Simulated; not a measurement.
# NaNbO3 (Lueshite): how G0W0 depends on its starting point

Aim: G0W0 for NaNbO3 (Lueshite) on several starting functionals, at one mesh, band count and screening cutoff.

Calculated with an electronic-structure code; G0W0 on several functionals, plane waves, PAW.

The database entry behind the starting cell is an old determination (1925), so it need not match the best structure at ambient conditions.

In doubt: masses and optical values from hybrid runs of this build are listed as unsure (steps 3, 4), which bears on the screening that GW takes from such a start.

**1. Starting point**

The structure is cubic, space group Pm-3m (No. 221). Conventional cell: a = 3.906 Å, b = 3.906 Å, c = 3.906 Å, α = 90.00°, β = 90.00°, γ = 90.00°. Na has 12 O at 2.76 Å nearest. Nearest to Nb lie 6 O at 1.95 Å. O has 2 Nb at 1.95 Å and 4 Na at 2.76 Å nearest. Farther neighbours and most contacts between anions are not listed.

The cell and positions come from the Crystallography Open Database and are kept as given unless a step says otherwise. The default PAW set here is soft_2. Its files were made with PBE.

**2. G0W0 on LDA**

Now the one-shot GW correction: screening in the RPA, then the self-energy of the levels asked for.

This step: G0W0 on LDA, plane waves, PAW.

Contents of input.yaml:

```yaml
crystal:
  lattice:
    - [3.906, 0.0, 0.0]
    - [0.0, 3.906, 0.0]
    - [0.0, 0.0, 3.906]
  atoms:
    - { symbol: Na, position: [0.0, 0.0, 0.0] }
    - { symbol: Nb, position: [0.5, 0.5, 0.5] }
    - { symbol: O, position: [0.5, 0.5, 0.0] }
    - { symbol: O, position: [0.0, 0.5, 0.5] }
    - { symbol: O, position: [0.5, 0.0, 0.5] }
kpoints:
  mp_grid: { grid: [4, 4, 4] }
hamiltonian:
  xc: lda
scf:
  occupations: { method: fixed }
gw:
  n_empty_bands: 472
  ecut_chi: 230.0
  qp_bands: [v2, c2]
  qp_kpoints: band_edges
  screening: { model: contour_deformation }
```

The run is started by

```console
> dft run input.yaml --threads 2 --pin off --max-ram 92160MiB --backend cuda --events-out ev --progress --plain --runs-dir out --devices 1 --max-vram 13GiB  # rebuilt from the run's record
```

Numbers of over 12 decimals in the logs are rounded to 6 here.

Output:

```text
GPUs: using 1 of 1 available (devices: 1).
Engine: dft, x86_64-unknown-linux-gnu
Pseudopotentials: kind: paw
Pseudopotential: Na, paw, valence charge 9, recommended cutoff 420 eV (normal), Na.paw
Pseudopotential: Nb, paw, valence charge 13, recommended cutoff 420 eV (normal), Nb.paw
Pseudopotential: O, paw, valence charge 6, recommended cutoff 420 eV (normal), O.paw
Functional definition: SPW92
  exchange = slater_x
  correlation = pw_c
device memory: the entry about to start is reckoned to put 0.6 GiB on a device that reports 71.8 GiB free (of which the cap on the GPU budget leaves the run 13.0 GiB)
GPU FFT provider: cuFFT
GPU libraries: cuBLAS 13.8.2, cuFFT 12.4.0, cuSOLVER 12.3.4
Crystal: 5 atoms, lattice volume = 59.593 Å³
Basis set: ecut = 420 eV, 1189 PW (Γ)
Bands: 25, of which v1, the nominal top of the filled ones, is band 20 counted from 1 (19 counted from 0)
Symmetry: 48 space group operations
Space group: Pm-3m (ITA 221), of the structure as read, at distance tolerance 3.9e-5 Å
k-points: 10 of 64
Non-local potential: Na, projectors of the file, l = 0: 3, l = 1: 2, l = 2: 1
Non-local potential: Nb, projectors of the file, l = 0: 3, l = 1: 2, l = 2: 2, l = 3: 1
Non-local potential: O, projectors of the file, l = 0: 2, l = 1: 2, l = 2: 1
PAW form: soft (Blöchl's): semilocal exchange-correlation on the pseudo side does not see the compensation charge
PAW frozen core: Na, regenerated for the run's functional, and the local potential with it (the file was generated under x = pbe(κ = 0.804, μ = 0.219515), c = pbe(β = 0.066725))
PAW frozen core: Nb, regenerated for the run's functional, and the local potential with it (the file was generated under x = pbe(κ = 0.804, μ = 0.219515), c = pbe(β = 0.066725))
PAW frozen core: O, regenerated for the run's functional, and the local potential with it (the file was generated under x = pbe(κ = 0.804, μ = 0.219515), c = pbe(β = 0.066725))
PAW one-centre angular grid: Na, 110 points (default); XC on 64 Gauss nodes
PAW one-centre angular grid: Nb, 590 points (default); XC on 64 Gauss nodes
PAW one-centre angular grid: O, 110 points (default); XC on 64 Gauss nodes
Initial density: superposition of atomic densities (neutral atoms: chi_scale 0, normalization atom), corrected by the library's trained network
Initial wavefunctions: pseudopotential atomic-orbital guess
GPU buffer pool allocated for 19683 grid points (all kernels)
GPU transforms: local potential and band sums: pruned to the plane-wave sphere, on 25×27×27
Functional: x = slater, c = lda
SCF iter   1: F=—  HF=-7580.148028 eV  |F-HF|=—  |Δ(HF+E_count)|=         —  Δρ=1.75e-2  dr2=1.62e-1  ethr=1.77e-3  ⟨swp⟩=4.4  Hψ=1048  notcnv=0  defer=21
preconditioner: auto → Resta (q_TF=auto, 2.553 Å⁻¹)  ε∞=4.2  [insulator: Δε(μ)=1.407 eV  Ē_g=14.673 eV  n_scr=18 (ndim 8)  ℏωp=26.3 eV  f_vac=0.037  ε∞_Penn≈4.2]
SCF iter   2: F=—  HF=-7580.110831 eV  |F-HF|=—  |Δ(HF+E_count)|=   3.72e-2  Δρ=6.20e-3  dr2=1.65e-2  ethr=4.06e-4  ⟨swp⟩=2.1  Hψ=438  notcnv=0  defer=24
SCF iter   3: F=—  HF=-7580.106960 eV  |F-HF|=—  |Δ(HF+E_count)|=   3.87e-3  Δρ=2.37e-3  dr2=3.00e-3  ethr=4.13e-5  ⟨swp⟩=2.0  Hψ=365  notcnv=0  defer=24
SCF iter   4: F=—  HF=-7580.105952 eV  |F-HF|=—  |Δ(HF+E_count)|=   1.01e-3  Δρ=5.26e-4  dr2=1.81e-4  ethr=7.50e-6  ⟨swp⟩=2.0  Hψ=345  notcnv=0  defer=25
SCF iter   5: F=—  HF=-7580.105893 eV  |F-HF|=—  |Δ(HF+E_count)|=   5.91e-5  Δρ=1.27e-4  dr2=1.55e-5  ethr=4.53e-7  ⟨swp⟩=2.4  Hψ=379  notcnv=0  defer=12
SCF iter   6: F=—  HF=-7580.105888 eV  |F-HF|=—  |Δ(HF+E_count)|=   4.35e-6  Δρ=3.38e-5  dr2=7.29e-7  ethr=3.88e-8  ⟨swp⟩=2.1  Hψ=361  notcnv=0  defer=10
SCF iter   7: F=-7580.105888 eV  HF=-7580.105888 eV  |F-HF|=1.04e-9  |Δ(HF+E_count)|=   1.91e-7  Δρ=4.74e-6  dr2=1.37e-8  ethr=2.50e-10  ⟨swp⟩=7.3  Hψ=775  notcnv=0
SCF 1 converged in 7 iterations: F = -7580.105888 eV  dr2 = 1.37e-8
  greatest PAW one-centre occupation: 0.999 electrons in one spin orbital (limit 2), on the Na atom at site 0 (counted from 0), in its partial waves of l = 0
device memory: the entry about to start is reckoned to put 0.7 GiB on a device that reports 72.5 GiB free (of which the cap on the GPU budget leaves the run 13.0 GiB)
NSCF: frozen V_eff on 10 k-points, pencils in batches of 32, up to order 100
the band table was solved once the SCF had ended and its energy, with any forces and stress, was formed, with the checks that follow a solve (1078 applications of the Hamiltonian). They found nothing against the state; the energy, forces and stress were not computed again (output.eigenvalues in the input reference)
device memory: the entry about to start is reckoned to put 2.7 GiB on a device that reports 72.5 GiB free (of which the cap on the GPU budget leaves the run 13.0 GiB)
NSCF: frozen V_eff on 10 k-points
G₀W₀ screening: q 1/10
[... further progress lines ...]
SCF converged after 7 iterations
Free energy (F): -7580.105888 eV
Harris-Foulkes:  -7580.105888 eV  (|F-HF|=1.04e-9)
Internal energy: -7580.105888 eV  (E = F + TS)
E sigma→0 (E₀):  -7580.105888 eV
Fermi energy:    7.461454 eV
--- Per-component energies (eV) ---
  E_band       = -370.339530
  E_kinetic    = 1042.095548
  E_local      = -3097.783658  (includes V_loc(G=0)·N_el)
  E_nonlocal   = 384.339489
  E_hartree    = 1052.339446
  E_xc         = -431.503835
  E_vxc        = -543.766020  (∫ρ·V_xc dr)
  E_paw        = -3649.674347  (= ΣΔE_a)
  E_vpaw       = -259.906918  (= ΣTr[D̂ρ^β])
  E_aug_tail   = 0.007500  (compensation charges beyond the density's cutoff)
  E_ewald      = -2880.783380
  E_core_change = 0.857349  (= ΣΔE_core)
  E_smearing   = -0.000000  (= −TS)
  E_closure    = -0.000000  (closes the sum)
  Σ components = -7580.105888   (vs F -7580.105888, Δ=0.00e0)
--- Band table (eV; the first three rows and the last of 10) ---
  k-point 0: bands = [... 16 lower, 6.2798, 6.7086, 6.7086, 6.7086, 9.1125, 9.1125, 9.1125, 12.1774, ... 1 higher]
  k-point 1: bands = [... 16 lower, 5.6114, 6.0734, 6.6229, 6.6229, 9.1556, 10.6801, 10.6801, 13.2166, ... 1 higher]
  k-point 2: bands = [... 16 lower, 5.3518, 5.8791, 6.6168, 6.6168, 9.1996, 12.0141, 12.0141, 13.6171, ... 1 higher]
  k-point 9: bands = [... 16 lower, 2.8458, 7.4615, 7.4615, 7.4615, 13.2990, 13.2990, 13.2990, 14.6341, ... 1 higher]
--- G₀W₀: contour deformation, 7 samples at zero and on the imaginary axis and 2 off it, 64 q-points, 472 empty bands' worth ---
  eigenvalues of the whole cell's RPA ε∞ on this k-mesh (on a slab, of 1 + 4πα/V) = 6.7766, 6.7766, 6.7766; static W/v taken at q = 0 is 0.147566
  bands read: the sum over 492 bands ends inside a degenerate multiplet in 2 slots, whose members it reads at an even weight; the widest, k=9: bands 492 to 494 (counted from 1) at 1/3 each
  gw.qp_kpoints: band_edges: 7 of 10 stored k-points solved, in 1 pass; an edge of the gap read off the rows below is read off those points alone
    valence top: of the k-points left out ik 4 came nearest to being solved in a further pass, in band 20 (counted from 1, as in the quasiparticle table): it holds the edge there only if its correction is more favourable than any solved in that band by at least 0.599 eV; those differ by 0.057 eV
    conduction bottom: of the k-points left out ik 3 came nearest to being solved in a further pass, in band 21 (counted from 1, as in the quasiparticle table): it holds the edge there only if its correction is more favourable than any solved in that band by at least 1.516 eV; those differ by 0.030 eV
    ik  band        ε_KS         Σx   Σc(E_QP)       V_xc       Z   E_QP_lin       E_QP  E_QP is
     0    19      6.7086   -26.8681     4.3254   -21.9981  0.7212     6.1575     6.1641  root
     0    20      6.7086   -26.8681     4.3254   -21.9981  0.7212     6.1575     6.1641  root
     0    21      9.1125   -12.6760    -5.1554   -18.7388  0.7716    10.0347    10.0198  root
     0    22      9.1125   -12.6760    -5.1554   -18.7388  0.7716    10.0347    10.0198  root
     1    19      6.6229   -26.6692     4.3416   -21.7824  0.7185     6.0709     6.0777  root
     1    20      6.6229   -26.6692     4.3416   -21.7824  0.7185     6.0709     6.0777  root
     1    21      9.1556   -12.7314    -5.1889   -18.8331  0.7708    10.0835    10.0683  root
     1    22     10.6801   -14.4540    -5.0547   -20.3924  0.7435    11.5805    11.5638  root
     2    19      6.6168   -26.6448     4.3614   -21.7375  0.7176     6.0640     6.0709  root
     2    20      6.6168   -26.6448     4.3614   -21.7375  0.7176     6.0640     6.0709  root
     2    21      9.1996   -12.7903    -5.2230   -18.9315  0.7700    10.1334    10.1178  root
     2    22     12.0141   -15.2457    -5.6428   -21.8057  0.7138    12.9567    12.9313  root
     5    19      6.0729   -27.5375     4.5065   -22.4011  0.7246     5.4336     5.4430  root
     5    20      7.4391   -26.0225     4.3329   -21.2007  0.7089     6.9448     6.9502  root
     5    21     12.0478   -15.2432    -5.7071   -21.8715  0.7125    12.9948    12.9690  root
     5    22     12.0478   -15.2432    -5.7071   -21.8715  0.7125    12.9948    12.9690  root
     7    19      6.6539   -24.9522     4.3594   -20.0740  0.7042     6.1281     6.1351  root
     7    20      6.9851   -25.4872     4.3769   -20.6029  0.7054     6.4716     6.4778  root
     7    21     11.4746   -13.8942    -5.6536   -20.4745  0.7348    12.4247    12.4013  root
     7    22     12.3951   -14.1409    -6.0844   -21.1604  0.7170    13.3589    13.3302  root
     8    19      6.8297   -25.2485     4.3743   -20.3600  0.7048     6.3089     6.3156  root
     8    20      7.4497   -26.0439     4.3315   -21.2239  0.7090     6.9560     6.9613  root
     8    21     12.5084   -14.4559    -6.1664   -21.5595  0.7109    13.4756    13.4457  root
     8    22     12.5084   -14.4559    -6.1664   -21.5595  0.7109    13.4756    13.4457  root
     9    19      7.4615   -26.0648     4.3309   -21.2448  0.7091     6.9670     6.9723  root
     9    20      7.4615   -26.0648     4.3309   -21.2448  0.7091     6.9670     6.9723  root
     9    21     13.2990   -14.5903    -6.7824   -22.3090  0.6887    14.2617    14.2353  root
     9    22     13.2990   -14.5903    -6.7824   -22.3090  0.6887    14.2617    14.2353  root
```

Elapsed: 12 s, on 1 × NVIDIA H100 80GB HBM3 (shared by 6 runs) with 2 threads of AMD EPYC 7R13 (Zen 3), shared host; peak memory 1.5 GiB; 15 s of CPU time.

The column dr2 measures how far the density is from self-consistency, as an energy; F and HF (Harris–Foulkes) agree once it is small.

This step gave:

| Item | Value |
| --- | --- |
| bands summed | 492 |
| RPA ε∞ on this mesh (eigenvalues) | 6.777, 6.777, 6.777 |
| plane waves in the screening matrix | 461 |
| q-points in the mesh | 64 |
| G0W0 gap on the mesh | 3.047 eV |
| k of the valence top | -0.5, -0.5, -0.5 |
| k of the conduction bottom | 0, 0, 0 |
| starting gap on the mesh | 1.651 eV |
| Z at the valence top | 0.7091 |
| Z at the conduction bottom | 0.7716 |
| least direct G0W0 gap on the computed points | 3.856 eV |

The gap on the mesh goes from 1.65 eV to 3.05 eV, a correction of +1.40 eV. Between the two edge states, bare exchange in place of the xc potential would open the gap by 10.88 eV, and correlation takes back 9.49 eV.

**3. G0W0 on HSE06**

The same correction from a different start measures what one shot leaves open.

This step: G0W0 on HSE06, plane waves, PAW.

input.yaml: that of step 2 with these lines changed.

```diff
@@ -14,3 +14,3 @@
 hamiltonian:
-  xc: lda
+  xc: hse06
 scf:
```

Output:

```text
GPUs: using 1 of 1 available (devices: 1).
[...]
davidson cushion auto → on  (no smearing: the cushion is to keep the highest requested band from converging to the state above it; pin scf.eigensolver.cushion to override)
[...]
GPU FFT provider: cuFFT
GPU libraries: cuBLAS 13.8.2, cuFFT 12.4.0, cuSOLVER 12.3.4
Crystal: 5 atoms, lattice volume = 59.593 Å³
Basis set: ecut = 420 eV, 1189 PW (Γ)
Bands: 25, of which v1, the nominal top of the filled ones, is band 20 counted from 1 (19 counted from 0)
[... 1 set-up line as in the run before ...]
[...]
k-points: 10 of 64
[...]
GPU buffer pool allocated for 19683 grid points (all kernels)
[...]
SCF iter   1: F=—  HF=-7745.872373 eV  |F-HF|=—  |Δ(HF+E_count)|=         —  Δρ=1.58e-3  dr2=1.15e-3  ethr=1.77e-3  ⟨swp⟩=5.1  Hψ=1090  notcnv=0
[...]
SCF iter   3: F=-7745.873290 eV  HF=-7745.873274 eV  |F-HF|=1.58e-5  |Δ(HF+E_count)|=   9.63e-5  Δρ=4.68e-4  dr2=6.98e-5  ethr=1.73e-7  ⟨swp⟩=2.3  Hψ=1177  notcnv=0  defer=1
SCF 1 stopped early in 3 iterations: F = -7745.873290 eV  dr2 = 6.98e-5
[...]
GPU FFT provider: cuFFT
GPU libraries: cuBLAS 13.8.2, cuFFT 12.4.0, cuSOLVER 12.3.4
[...]
GPU buffer pool allocated for 19683 grid points (all kernels)
[...]
Free energy (F): -7747.580356 eV
Frozen-core exchange: fock
[...]
Internal energy: -7747.580356 eV  (E = F + TS)
E sigma→0 (E₀):  -7747.580356 eV
Fermi energy:    6.763348 eV
[...]
--- Band table (eV; the first three rows and the last of 10) ---
  k-point 0: bands = [... 16 lower, 5.5103, 5.9202, 5.9202, 5.9202, 9.8144, 9.8144]
  k-point 1: bands = [... 16 lower, 4.8065, 5.3002, 5.8319, 5.8319, 9.8596, 11.4253]
  k-point 2: bands = [... 16 lower, 4.4519, 5.1008, 5.8247, 5.8247, 9.9057, 12.8892]
  k-point 9: bands = [... 16 lower, 1.7080, 6.7633, 6.7633, 6.7633, 14.3498, 14.3498]
  guard bands above this table: 3 of the run's 25 bands. The solve was not asked for them (output.publish_guard_bands: true or output.eigenvalues: true publishes all)
[...]
0    19      5.9202   -26.8409     3.8906   -22.8862  0.7647     5.8561     5.8561  root
     0    20      5.9202   -26.8409     3.8906   -22.8862  0.7647     5.8561     5.8561  root
     0    21      9.8144   -12.2956    -4.8820   -17.5433  0.8077    10.1814    10.1801  root
     0    22      9.8144   -12.2956    -4.8820   -17.5433  0.8077    10.1814    10.1801  root
     1    19      5.8319   -26.6375     3.9126   -22.6573  0.7624     5.7642     5.7643  root
     1    20      5.8319   -26.6375     3.9126   -22.6573  0.7624     5.7642     5.7643  root
     1    21      9.8596   -12.3503    -4.9101   -17.6287  0.8070    10.2294    10.2281  root
     1    22     11.4253   -13.8459    -4.8461   -19.1085  0.7874    11.8440    11.8419  root
[...]
9    19      6.7633   -26.1963     3.9534   -22.2225  0.7551     6.7430     6.7430  root
     9    20      6.7633   -26.1963     3.9534   -22.2225  0.7551     6.7430     6.7430  root
     9    21     14.3498   -14.3106    -6.1544   -20.7957  0.7388    14.6816    14.6806  root
     9    22     14.3498   -14.3106    -6.1544   -20.7957  0.7388    14.6816    14.6806  root
```

It took 26 s on 1 × NVIDIA H100 80GB HBM3 (shared by 6 runs) with 2 threads; peak memory 1.7 GiB.

This step gave:

```
bands summed                                 : 492
RPA ε∞ on this mesh (eigenvalues)            : 4.493, 4.493, 4.493
plane waves in the screening matrix          : 461
q-points in the mesh                         : 64
G0W0 gap on the mesh                         : 3.437 eV
k of the valence top                         : -0.5, -0.5, -0.5
k of the conduction bottom                   : 0, 0, 0
starting gap on the mesh                     : 3.051 eV
Z at the valence top                         : 0.7551
Z at the conduction bottom                   : 0.8077
least direct G0W0 gap on the computed points : 4.324 eV
```

Against the run with 4×4×4 mesh, 472 empty bands, screening to 230 eV on LDA, the gap moves by +0.39 eV, while the start moved by +1.40 eV.

**4. G0W0 on PBE0**

This step: G0W0 on PBE0, plane waves, PAW.

input.yaml: that of step 3 with these lines changed.

```diff
@@ -14,3 +14,3 @@
 hamiltonian:
-  xc: hse06
+  xc: pbe0
 scf:
```

Output:

```text
GPUs: using 1 of 1 available (devices: 1).
[...]
GPU FFT provider: cuFFT
GPU libraries: cuBLAS 13.8.2, cuFFT 12.4.0, cuSOLVER 12.3.4
Crystal: 5 atoms, lattice volume = 59.593 Å³
Basis set: ecut = 420 eV, 1189 PW (Γ)
Bands: 25, of which v1, the nominal top of the filled ones, is band 20 counted from 1 (19 counted from 0)
[... 1 set-up line as in the run before ...]
[...]
k-points: 10 of 64
[...]
1    21     10.2112   -12.3293    -4.7938   -17.2397  0.8190    10.3279    10.3277  root
     1    22     11.7982   -13.8098    -4.7257   -18.6933  0.8013    11.9563    11.9560  root
[...]
9    19      6.3658   -26.2024     3.8027   -22.6317  0.7697     6.5973     6.5979  root
     9    20      6.3658   -26.2024     3.8027   -22.6317  0.7697     6.5973     6.5979  root
     9    21     14.7462   -14.2951    -5.9539   -20.3615  0.7601    14.8589    14.8586  root
     9    22     14.7462   -14.2951    -5.9539   -20.3615  0.7601    14.8589    14.8586  root
[key lines of the parts left out:]
Free energy (F): -7747.653676 eV
Fermi energy:    6.365848 eV
```

Wall time 24 s (1 × NVIDIA H100 80GB HBM3 (shared by 6 runs) with 2 threads); peak memory 1.7 GiB; 32 s of CPU time.

This step gave:

```yaml
bands_summed: 492
rpa_eps_infinity_on_this_mesh_eigenvalues: 4.130, 4.130, 4.130
plane_waves_in_the_screening_matrix: 461
g0w0_gap_on_the_mesh: 3.681 eV
k_of_the_valence_top: -0.5, -0.5, -0.5
k_of_the_conduction_bottom: 0, 0, 0
starting_gap_on_the_mesh: 3.799 eV
least_direct_g0w0_gap_on_the_computed_points: 4.569 eV
```

Against the run with 4×4×4 mesh, 472 empty bands, screening to 230 eV on HSE06, the gap moves by +0.24 eV, while the start moved by +0.75 eV.

**5. Side by side**

All on the 4×4×4 mesh with 472 empty bands and screening to 230 eV. Times are wall times on 1 × NVIDIA H100 80GB HBM3 (shared by 6 runs) with 2 threads of AMD EPYC 7R13 (Zen 3), shared host, good to a factor of about two.

```csv
start,starting gap (eV),shift (eV),G0W0 gap (eV),RPA ε∞ (harmonic mean),"Z (valence, conduction)",time
LDA,1.65,+1.40,3.05,6.78,"0.71, 0.77",12 s
HSE06,3.05,+0.39,3.44,4.49,"0.76, 0.81",26 s
PBE0,3.80,−0.12,3.68,4.13,"0.77, 0.82",24 s
```

The parts of the quasiparticle energy at the two band edges (eV; QP = start + Σx + Σc − Vxc):

```csv
run,edge,start,Σx,Σc,Vxc,Z,QP
LDA,valence top,7.46,-26.06,4.33,-21.24,0.71,6.97
LDA,conduction bottom,9.11,-12.68,-5.16,-18.74,0.77,10.02
HSE06,valence top,6.76,-26.20,3.95,-22.22,0.76,6.74
HSE06,conduction bottom,9.81,-12.30,-4.88,-17.54,0.81,10.18
PBE0,valence top,6.37,-26.20,3.80,-22.63,0.77,6.60
PBE0,conduction bottom,10.17,-12.27,-4.77,-17.15,0.82,10.28
```

For a hybrid start, Vxc holds its share of exact exchange.

**6. Summary of results**

```
G0W0@LDA     : 3.05 eV (start 1.65 eV)
G0W0@HSE06   : 3.44 eV (start 3.05 eV)
G0W0@PBE0    : 3.68 eV (start 3.80 eV)
known limits : not at the basis limit; no spin-orbit coupling; coarse k mesh
```

What this shows: The starting gaps span 2.15 eV and the G0W0 gaps 0.63 eV. Between LDA and PBE0, 0.63 eV of the 2.15 eV survives, 29 %. PBE0 screens less than LDA (ε∞ 4.13 against 6.78). Of the 0.63 eV by which its G0W0 gap is higher, the correlation part gives +0.92 eV, and exchange with the one-particle terms, which follow the orbitals, −0.28 eV. On PBE0 the correction is negative: that start lies above its own G0W0 value. The smallest correction, −0.12 eV, is on PBE0, the start nearest to reproducing itself. Bands and cutoff are finite, so the gap is not at the basis limit. The miss can reach some tenths of an eV and take either sign; the mesh is an error of its own. The 4×4×4 mesh is coarse for this cell (its supercell is 16 Å along the shortest edge). The RPA ε∞ on it, from the LDA start, is 6.78; such meshes misread the long-range screening, most where the gap is narrow. The program warns that the mesh is coarse for exact exchange, which bears on the hybrid start's gap. This is the ideal cubic cell; many perovskites, halides above all, are cubic only on average, and local tilts or off-centring can widen the gap. The many-body steps are scalar-relativistic: spin-orbit coupling is not in them.

[Paths, hosts, dates, memory and timing lines, banners, echoed tables and standing remarks are left out of the program output.]

[Logs are printed without paths, hosts, clocks, repeated set-up lines and the standing remarks that a program may print on its own settings, such as how far it seeks lower states.]

[Runs of the session that timed out or met a known fault of the program may be left out.]

[Cells called generated may have been cut or substituted from an entry of the Crystallography Open Database or the Materials Project.]

[Hosts, paths, dates, database ids (printed as entryN), source tags and the programs' standing remarks are cut or masked in the printed files.]
